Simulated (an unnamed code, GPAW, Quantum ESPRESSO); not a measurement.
# Bands by layer and vacuum level of the (100) face of bcc Be (8-atom slab), part 8 of 8

Wanted: the bands by layer, the work function or ionisation potential, and valence spectra of the (100) face of bcc Be (8-atom slab).

unnamed code, Quantum ESPRESSO 7.5 and GPAW 26.7.0; DFT, PBEsol, plane-wave PAW, default files, scalar-relativistic (the session's first sound run).

So far, work function, upper face (eV): step 2 (relaxing the atoms, PBEsol) 3.35; step 3 (bands by layer, PBEsol) 3.31; step 5 (Quantum ESPRESSO: planar potential) 3.31; step 8 (GPAW, plane waves, PBEsol, GPAW) 3.31.

## Step 9: GPAW with atomic orbitals (continued)

Level of this step: DFT, PBEsol, PAW datasets of GPAW, numerical atomic orbitals (LCAO), scalar-relativistic (GPAW).

Peaks of A(k,E) at the labelled points: for each region the eleven nearest the zero at most, each over 6 % of that point's highest, and the highest may be left out; weight and spread sum the levels within three half widths or 0.3 eV, so near peaks share levels. Peaks of the spectral function, the first 40 of 43 rows:

```
point  weight on  E (eV)  A (1/eV)  weight near the peak  rms spread of levels (eV)
    M      total   -5.16     6.454                     2                          0
    M      total   -4.24      6.45                     2                          0
    M      total   -2.64     6.414                     2                          0
    M      total   -0.44     6.662                     2                          0
    M      total    0.28     8.793                     4                      0.087
    M      total    0.44     10.05                     6                      0.132
    M      total    0.56     9.244                     6                      0.132
    M        top   -5.16     1.508                 0.462                          0
    M        top   -4.24     2.767                 0.864                          0
    M        top   -2.64     2.147                 0.669                          0
    M        top   -0.44     2.291                 0.692                          0
    M        top    0.28     2.835                 1.328                      0.087
    M        top    0.44     3.032                 1.699                      0.124
    M     middle   -5.16     3.439                 1.076                          0
    M     middle   -4.24     0.917                 0.272                          0
    M     middle   -2.64      2.12                 0.661                          0
    M     middle   -0.44      2.08                 0.617                          0
    M     middle    0.28     3.122                 1.344                      0.087
    M     middle    0.58     4.913                 1.935                      0.071
    Γ      total   -6.58      3.19                     1                          0
    Γ      total    -4.4     3.183                     1                          0
    Γ      total   -1.92     3.175                     1                          0
    Γ      total    0.64     3.192                     1                          0
    Γ        top   -6.58     1.283                 0.402                          0
    Γ        top    -4.4     1.214                 0.382                          0
    Γ        top   -1.92     1.208                  0.38                          0
    Γ        top    0.64     1.407                 0.441                          0
    Γ     middle   -6.58     0.624                 0.195                          0
    Γ     middle    -4.4     0.754                 0.237                          0
    Γ     middle   -1.92     0.759                 0.239                          0
    Γ     middle    0.64     0.378                 0.117                          0
    X      total   -7.24     6.536                     2                          0
    X      total    -6.2     6.422                     2                          0
    X      total   -4.54     6.405                     2                          0
    X      total    0.14     6.389                     2                          0
    X        top   -7.24     2.731                 0.847                          0
    X        top    -6.2     1.736                 0.537                          0
    X        top   -4.54     2.787                 0.872                          0
    X        top    0.14     2.916                 0.914                          0
    X     middle   -7.24     1.073                 0.307                          0
```

The planar mean, electrostatic potential oscillates, so the rows of the table below give means over windows of 1.21 Å about each position, cut where the curve ends. Its maxima inside the range that stand out by 2 % of the span (Å: eV): 7.2: -6.80, 8.4: -6.43, 9.7: -6.46, 10.9: -6.34, 12.1: -6.46, 13.4: -6.43, 14.6: -6.80. Its minima: 6.6: -11.3, 7.8: -11.7, 9.0: -11.7, 10.3: -11.7, 11.5: -11.7, 12.8: -11.7, 14.0: -11.7, 15.2: -11.3.

From the Fermi level. The planar mean, electrostatic potential by z; means over each step:

```
z (Å)  planar mean, electrostatic potential (eV)
 0.60                                       2.71
 1.81                                       2.71
 3.02                                       2.71
 4.23                                       2.64
 5.45                                      0.440
 6.65                                      -8.48
 7.87                                      -8.95
 9.07                                      -9.00
10.29                                      -8.94
11.50                                      -8.94
12.71                                      -9.00
13.91                                      -8.95
15.12                                      -8.45
16.34                                      0.482
17.54                                       2.64
18.75                                       2.71
19.96                                       2.71
21.18                                       2.71
```

The DOS has structure finer than the step of the table below, so its rows give means over 0.5 eV, whole bins alone (the curve runs from -13.8 to 2.15 eV). Peaks (eV: height): -6.35: 2.15, -5.75: 2.92, -4.85: 2.27, -4.05: 2.68, -3.15: 2.33, 0.75: 4.49, 2.05: 3.49.

The DOS by E, zero at the Fermi level; means over each step:

```
E (eV)  DOS (states/eV/cell)
 -13.0                3.0e-4
 -12.5                 0.173
 -12.0                 0.359
 -11.5                 0.684
 -11.0                 0.746
 -10.5                 0.675
 -10.0                  1.16
  -9.5                  1.04
  -9.0                  1.09
  -8.5                  1.20
  -8.0                  1.60
  -7.5                  1.20
  -7.0                  1.63
  -6.5                  1.65
  -6.0                  2.00
  -5.5                  1.86
  -5.0                  1.81
  -4.5                  1.99
  -4.0                  2.43
  -3.5                  1.72
  -3.0                  1.70
  -2.5                  1.55
  -2.0                  1.01
  -1.5                  1.13
  -1.0                 0.430
  -0.5                 0.703
   0.0                  1.58
   0.5                  3.42
   1.0                  2.91
   1.5                  1.18
```

Levels are drawn here with a half width of 0.1 eV, so heights of A(k,E) don't compare between steps with other widths.

## Step 10: One cell, several programs

Each program ran the same cell and functional with its own potentials and basis. Levels are from each run's zero of energy. The LCAO run uses a double-zeta polarised basis, which isn't converged: its levels can miss those of plane waves by tenths of an eV or more, filled ones included.

```
                      quantity  unnamed    QE   GPAW  GPAW LCAO
work function, upper face (eV)    3.31   3.31   3.31       2.71
               level at M (eV)   -0.28  -0.28  -0.28      -0.44
               level at M (eV)    0.54   0.54   0.54       0.58
               level at M (eV)    0.62   0.63   0.62       0.58
               level at M (eV)    0.72   0.71   0.72       0.58
               level at Γ (eV)   -4.07  -4.07  -4.07          -
               level at Γ (eV)   -2.01  -2.01  -2.01      -1.91
               level at Γ (eV)    0.10   0.10   0.10          -
               level at Γ (eV)    2.11   2.11   2.11          -
               level at X (eV)   -5.77  -5.77  -5.77          -
               level at X (eV)   -4.31  -4.31  -4.31      -4.54
               level at X (eV)    0.35   0.36   0.36       0.14
               level at X (eV)    2.07   2.07   2.07          -
```

## Step 11: What came out

```yaml
work_function: 3.31 eV
```

In words: The Fermi level of the (100) face of bcc Be (8-atom slab) lies 3.31 eV below the vacuum. No level with weight over 0.3 between −3.0 and 2.2 eV at the labelled points has over 36 % of its weight in the top region and under 6 % in the middle, the test used here for a surface state; levels near these limits can still be surface states of a thicker slab. At 21.2 eV the valence spectrum has its highest listed peaks within 10.8 eV at 3.9 eV (Be 2s) and 5.5 eV (Be 2s). At 1486.7 eV the valence spectrum has its highest listed peak within 13 eV at 5.7 eV (Be 2s). The shell named is the one with most of the intensity, cross sections included, not always the one with most states there. The plane-wave programs agree on the work function, upper face to 0.01 eV. Over the 12 levels in this table, those of QE differ from the unnamed code's by 0.003 eV on average and 0.006 eV at most, matching each to the nearest level within 0.3 eV. Over the 12 levels in this table, those of GPAW differ from the unnamed code's by 0.001 eV on average and 0.002 eV at most, matching each to the nearest level within 0.3 eV. Over the 7 levels in this table, those of GPAW LCAO differ from the unnamed code's by 0.131 eV on average and 0.231 eV at most, matching each to the nearest level within 0.3 eV; 5 of 12 found no partner that near. The structure comes from a computed Materials Project entry, not from a measurement. Small or evenly spaced maxima in the DOS and spectra can be ripples of the k-mesh or the slab's few quantum-well levels. The slab's own atoms span 8.6 Å, so bulk bands appear as a few quantum-well levels, and states of the two faces can mix.

Wall times in the study that this comes from, which may hold more runs than are used here (Be, 8 atoms), on shared hosts:

| program | run | level | k-mesh | cutoff | hardware | wall time |
| --- | --- | --- | --- | --- | --- | --- |
| unnamed code | SCF, states at listed k-points, fields at the nuclei and DOS | PBEsol | 14×14×1 | 420 eV | 8 threads of Arm Neoverse N1 | 3.8 s |

Each time is that of one step. Some steps read the files of earlier runs, which need not all be listed here.

[Logs are printed without paths, hosts, clocks, repeated set-up lines and the standing remarks that a program may print on its own settings, such as how far it seeks lower states.]

[Hosts, paths, dates, database ids (printed as entryN), source tags and the programs' standing remarks are cut or masked in the printed files.]

[Maps of the electrostatic potential energy from the unnamed code leave out the sawtooth potential of an applied field or a dipole correction, so their vacuum need not be flat; work functions include it.]
